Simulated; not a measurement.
# Charge state 0 of As_S-Pd_Ga in Ga2S3 (Cc), part 2 of 3

One charge state (0) of a complex in Ga2S3 (Cc), run in a cell of 40 host atoms with 1 S and 1 Ga taken out and 1 As and 1 Pd put in.

Plane-wave PAW DFT, LDA; relaxation and single points of a defect supercell.

So far. Step 2 (Relaxing the atoms, LDA): Among the atoms that came to bonding distance: S38–As36 2.43 Å (from 3.62).

## Step 3: Single point

Level of this step: plane-wave PAW DFT, LDA; single point of a neutral defect supercell on the structure relaxed with LDA.

Defect states can disperse in a cell of this size, so the energy is taken again at a 2×2×2 shifted mesh, on the relaxed structure. This run also reports how far each state near the gap is spread.

The sampling is now a 2×2×2 shifted mesh.

File q0.point/input.yaml:

```yaml
crystal:
  checkpoint: "../q0.relax.run"
  host: checkpoint
basis:
  ecutwfc: 420
  xc_grid: 2
hamiltonian:
  xc: lda
kpoints:
  mp_grid: { grid: [2, 2, 2], shift: [0.5, 0.5, 0.5] }
scf:
  occupations: { method: fermi_dirac, width: 0.01 }
  max_iter: 60
output:
  forces: true
  eigenvalues: true
  charged_corrections:
    epsilon: [[6.45, 0.0, -0.06], [0.0, 6.55, 0.0], [-0.06, 0.0, 6.7]]
    static_epsilon: [[9.5, 0.0, -1.74], [0.0, 9.36, 0.0], [-1.74, 0.0, 12.67]]
    defect_position: [0.605688, 0.336984, 0.640675]
  eigenstates: { localisation: true }
  populations: true
  band_densities: [{ bands: [v1, v1] }, { bands: [c1, c1] }]
  write_density: true
  write_potential: true
  volumetric_format: npy
checkpoint:
  write: "../q0.point.run"
  compress: false
  write_wavefunctions: false
  write_every: 100000
```

The run is started by

```sh
$ dft run input.yaml --threads 4 --pin off --max-ram 6594MiB --backend cpu --events-out ev --progress --plain --runs-dir out
```

Numbers of over 12 decimals in the logs are rounded to 6 here.

Log:

```text
[...]
crystal.checkpoint: the structure is that of <dir>, a `relax` run, at its step 11: its result, under lda at a charge of 0 e; 40 atoms read, 0 with a starting moment; no density is read with it (checkpoint.read); crystal.structure_sha256 for this input is
[...]
Crystal: 40 atoms, lattice volume = 817.433 Å³
Basis set: ecut = 420 eV, 15993 PW (Γ), exchange–correlation on 128×128×180 points (8 copies of the dense FFT grid, shifted against one another)
Bands: 223, of which v1, the nominal top of the filled ones, is band 183 counted from 1 (182 counted from 0)
Symmetry: 1 space group operations
[...]
k-points: 4 of 8 (time reversal used)
[...]
SCF iter   1: F=—  HF=-87246.376523 eV  |F-HF|=—  |Δ(HF+E_count)|=         —  Δρ=8.02e-3  dr2=5.94e-1  ethr=1.77e-3  ⟨swp⟩=6.0  Hψ=3392  notcnv=0  defer=4
[...]
SCF iter   9: F=-87246.223975 eV  HF=-87246.223975 eV  |F-HF|=3.26e-8  |Δ(HF+E_count)|=   8.13e-8  Δρ=2.59e-6  dr2=7.09e-8  ethr=2.73e-11  ⟨swp⟩=14.2  Hψ=8297  notcnv=0
SCF 1 converged in 9 iterations: F = -87246.223975 eV  dr2 = 7.09e-8
[...]
SCF converged after 9 iterations
Free energy (F): -87246.223975 eV
[...]
Internal energy: -87246.223975 eV  (E = F + TS)
E sigma→0 (E₀):  -87246.223975 eV
Fermi energy:    6.926268 eV
[...]
--- Forces (eV/Å), atoms counted from 1 ---
  atom   1  Ga     0.03073928    -0.00832141     0.01174096
  atom   2  Ga    -0.00296465     0.09136978     0.00562233
  [... 4 atoms left out ...]
  atom   7  Ga    -0.02766402    -0.07291528     0.05633176
  [... 8 atoms left out ...]
  atom  16  Pd     0.12021813    -0.06603520     0.30714721
  [... 3 atoms left out ...]
  atom  20  S      0.08954119    -0.03150186     0.08216572
  [... 2 atoms left out ...]
  atom  23  S     -0.00349763     0.06516984    -0.00865811
  atom  24  S      0.13989259     0.09339269     0.04083035
  [... 3 atoms left out ...]
  atom  28  S     -0.03497413    -0.07598605    -0.21072578
  [... 3 atoms left out ...]
  atom  32  S     -0.19201193     0.04389140    -0.10872945
  [... 3 atoms left out ...]
  atom  36  As     0.12403919     0.00136177    -0.21323601
  [... 1 atom left out ...]
  atom  38  S      0.12013969    -0.06656935     0.05478602
  [... 2 atoms left out ...]
  max |Σ_I F_I| component: 7.95e-5 eV/Å
--- Band table (eV) ---
[...]
[... further k-points left out ...]
--- Löwdin populations: 40 sites ---
  site symbol       q [e]
     0     Ga     12.7439
     1     Ga     12.7689
  [... 4 atoms left out ...]
     6     Ga     12.8778
  [... 8 atoms left out ...]
    15     Pd     17.1542
  [... 3 atoms left out ...]
    19      S      6.0744
  [... 2 atoms left out ...]
    22      S      6.0408
    23      S      6.2097
  [... 3 atoms left out ...]
    27      S      6.1864
  [... 3 atoms left out ...]
    31      S      6.2572
  [... 3 atoms left out ...]
    35     As     14.8892
  [... 1 atom left out ...]
    37      S      6.0471
  [... 2 atoms left out ...]
  spilling = 0.005028 (of n_electrons = 366.000000)
--- Band densities, each state counted as filled ---
  window                                       electrons  max residual (eV)  cut levels
  bands: [v1, v1]                               2.000000             1.1e-9           0
  bands: [c1, c1]                               2.000000             1.7e-4           0
```

Run time: 46 s. Hardware: 4 threads of Arm Neoverse V2, shared host; peak memory 3.4 GiB.

Under LDA at a 2×2×2 shifted mesh the largest force component on this structure is 0.31 eV/Å, so it isn't at rest in these settings.

States next to the filling edge at the first k-point, on the run's own zero (eigenstates.tsv). The participation number counts the atoms that a state is spread over, of 40; bands count from 0.

| spin | band | energy (eV) | occupation | participation | largest share on | share |
| --- | --- | --- | --- | --- | --- | --- |
| both | 177 | 5.707 | 2.00 | 14.4 | Pd16 | 0.15 |
| both | 178 | 5.766 | 2.00 | 14.5 | Pd16 | 0.16 |
| both | 179 | 5.871 | 2.00 | 12.6 | S39 | 0.18 |
| both | 180 | 5.955 | 2.00 | 11.4 | S40 | 0.22 |
| both | 181 | 6.088 | 2.00 | 8.5 | S37 | 0.25 |
| both | 182 | 6.572 | 2.00 | 9.7 | Pd16 | 0.25 |
| both | 183 | 7.366 | 0.00 | 6.7 | Pd16 | 0.27 |
| both | 184 | 7.979 | 0.00 | 6.5 | As36 | 0.32 |
| both | 185 | 8.635 | 0.00 | 27.2 | Ga7 | 0.09 |
| both | 186 | 8.809 | 0.00 | 31.1 | Ga11 | 0.06 |
| both | 187 | 8.865 | 0.00 | 33.0 | S18 | 0.05 |

Under LDA at the first k-point of a 2×2×2 shifted mesh, the highest filled state is spread over 10 of 40 atoms, and the lowest empty one, 0.79 eV above it, is spread over 7 of 40 atoms.

Valence electrons by atom (Löwdin), nearest atoms first, with the excess over far atoms of the same element, which can also hold differences between inequivalent host sites (the log counts sites from 0):

| atom | distance from the centre (Å) | electrons | excess |
| --- | --- | --- | --- |
| Pd16 | 1.13 | 17.154 | - |
| As36 | 1.40 | 14.889 | - |
| Ga7 | 2.64 | 12.878 | 0.120 |
| S24 | 2.68 | 6.210 | 0.109 |
| S32 | 2.92 | 6.257 | 0.157 |
| S28 | 3.04 | 6.186 | 0.086 |
| S38 | 3.39 | 6.047 | -0.054 |
| S20 | 3.49 | 6.074 | -0.026 |

Smooth density of the highest filled band in the ac plane at fractional y = 0.337, through the centre, with atoms of Ga and S within 0.45 Å of it.

Ten even steps from '_' (0.000 Å⁻³) to '@' (0.057 Å⁻³), each cell a mean:
```
____________________________________________________
________________________________::--==--..__________
________________________________..++@@##--__________
________________________________....::::..__________
______________________________..==%%@@%%--__________
______________________________..::==**++::__________
____________________________..______......__________
__________________________........::--::____________
______________________..::::..____..::..____________
____________________..::----..______________________
____________________..--==--::______________________
____________________..::----::..____________________
______________________....__....____________________
____________________________________________________
____________________________________________________
____________________________________________________
____________________________________________________
____________________________________________________
____________________________________________________
____________________________________________________
____________..______________________________________
____________________________......__________________
____________________________....____________________
____________________________________________________
```
Columns run along a (9.4 Å), rows up along c (12.6 Å). Atoms in or near the plane, at fractional coordinates: Ga at (0.49, 0.43), Ga at (0.52, 0.93), Ga at (0.01, 0.09), Ga at (0.02, 0.59), S at (0.71, 0.39), S at (0.71, 0.85), S at (0.22, 0.20), S at (0.25, 0.70).

Smooth density of the lowest empty band in the ac plane at fractional y = 0.337, through the centre, with atoms of Ga and S within 0.45 Å of it.

Values in units of 1e-2 Å⁻³, 13 rows by 16 columns, each cell a mean:
```
0.0 0.0 0.0 0.0 0.0 0.0 0.0 0.1 0.2 0.3 1.0 1.9 1.5 0.6 0.1 0.0
0.0 0.0 0.0 0.0 0.0 0.0 0.0 0.0 0.1 0.4 1.3 3.5 3.4 0.9 0.2 0.0
0.0 0.0 0.0 0.0 0.0 0.0 0.1 0.1 0.1 1.0 4.9 4.5 0.9 0.1 0.0 0.0
0.0 0.0 0.0 0.2 0.1 0.2 1.1 3.2 2.8 0.8 2.0 2.0 0.4 0.1 0.0 0.0
0.2 0.3 0.3 0.2 0.1 0.2 1.6 7.1 9.0 2.8 2.4 3.3 1.2 0.3 0.1 0.1
0.1 0.3 0.2 0.1 0.0 0.1 0.1 0.9 2.7 2.5 1.7 1.2 0.5 0.1 0.1 0.2
0.1 0.1 0.0 0.0 0.0 0.1 0.2 0.1 0.4 0.4 0.4 0.2 0.1 0.0 0.0 0.1
0.0 0.1 0.0 0.0 0.0 0.1 0.1 0.2 0.3 0.1 0.2 0.2 0.0 0.0 0.0 0.0
0.0 0.0 0.0 0.0 0.0 0.0 0.0 0.0 0.0 0.1 0.3 0.1 0.1 0.0 0.0 0.0
0.0 0.0 0.0 0.0 0.0 0.0 0.0 0.0 0.0 0.0 0.0 0.1 0.1 0.0 0.0 0.0
0.0 0.0 0.0 0.1 0.1 0.0 0.0 0.0 0.1 0.1 0.0 0.1 0.0 0.0 0.0 0.0
0.0 0.0 0.0 0.0 0.0 0.0 0.0 0.1 0.2 0.4 0.2 0.0 0.0 0.0 0.0 0.0
0.0 0.0 0.0 0.0 0.0 0.0 0.0 0.1 0.2 0.2 0.1 0.1 0.1 0.1 0.0 0.0
```
Columns run along a (9.4 Å), rows up along c (12.6 Å). Atoms in or near the plane, at fractional coordinates: Ga at (0.49, 0.43), Ga at (0.52, 0.93), Ga at (0.01, 0.09), Ga at (0.02, 0.59), S at (0.71, 0.39), S at (0.71, 0.85), S at (0.22, 0.20), S at (0.25, 0.70).

Electrostatic potential energy in the ac plane at fractional y = 0.337, through the centre, with atoms of Ga and S within 0.45 Å of it. With pseudopotentials it is smooth inside the atoms' cores, unlike the true potential.

Ten even steps from '_' (-28 eV) to '@' (12 eV), each cell a mean:
```
##**##%%@@@@@@@@@@@@%%++::::::--##@@@@@@@@@@@@@@@@%%
**==**%%@@@@@@@@@@@@%%++::::::--##%%%%%%@@@@@@@@@@%%
####%%@@@@@@@@@@@@@@%%##++====****--..::**%%@@@@@@%%
@@@@@@@@@@@@@@@@@@@@@@@@%%%%%%%%--______::%%@@@@@@@@
@@@@@@@@@@@@@@@@@@@@@@@@@@@@@@%%++..____==%%@@@@@@@@
@@@@@@@@@@@@%%%%@@@@@@@@@@@@@@@@%%##**##%%@@@@@@@@@@
@@@@@@@@##--..::++%%%%%%%%%%%%%%%%%%%%@@@@@@@@@@@@@@
****####++______::####**==++**##****%%@@@@@@@@@@%%##
::::--****::__..==####==--==++######%%@@@@@@@@%%**--
::::::++%%%%####%%%%%%**++**##%%@@@@@@@@@@@@@@%%++::
----++##@@@@@@@@@@@@@@%%%%%%%%@@@@@@@@@@@@@@@@%%##==
####%%%%@@@@@@@@@@@@%%##++++**%%@@@@@@@@@@@@@@@@@@%%
######%%@@@@@@@@@@%%##--::::::++%%@@@@@@@@@@@@@@@@%%
**==++##@@@@@@@@@@%%##--::::::++####****%%@@@@@@@@%%
%%####%%@@@@@@@@@@@@%%**====++##++..____++%%@@@@@@@@
@@@@@@@@@@@@@@@@@@@@@@@@%%%%%%%%++______==%%@@@@@@@@
@@@@@@@@@@@@@@@@@@@@@@@@@@@@@@@@%%**==++##%%@@@@@@@@
@@@@@@@@@@%%%%@@@@@@@@@@@@@@@@@@%%%%%%%%@@@@@@@@@@@@
@@@@@@%%==....==%%@@@@@@@@@@@@%%######%%@@@@@@@@@@@@
++**##**______..##@@@@@@@@@@%%##****##%%@@@@@@@@%%**
::::==**--....==%%@@@@@@@@%%****####%%@@@@@@@@%%++::
--::--##%%%%%%@@@@@@@@@@@@##****##%%@@@@@@@@@@##==::
--==**%%@@@@@@@@@@@@@@@@%%%%##%%%%@@@@@@@@@@@@%%**==
####%%@@@@@@@@@@@@@@@@%%**++++##%%@@@@@@@@@@@@@@%%%%
```
Columns run along a (9.4 Å; values clipped at the 3rd and 97th percentile), rows up along c (12.6 Å). Atoms in or near the plane, at fractional coordinates: Ga at (0.49, 0.43), Ga at (0.52, 0.93), Ga at (0.01, 0.09), Ga at (0.02, 0.59), S at (0.71, 0.39), S at (0.71, 0.85), S at (0.22, 0.20), S at (0.25, 0.70).

[end of part 2 of 3]

[Logs are printed without paths, hosts, clocks, repeated set-up lines and the standing remarks that a program may print on its own settings, such as how far it seeks lower states.]

[Hosts, paths, dates, database ids (printed as entryN), source tags and the programs' standing remarks are cut or masked in the printed files.]

[A defect's name tells the site on which it was built; relaxed atoms can leave that site.]

[For some hosts the program warned that the k-mesh of the response run may be too coarse for force constants and the static dielectric constant; such warnings are not shown here.]
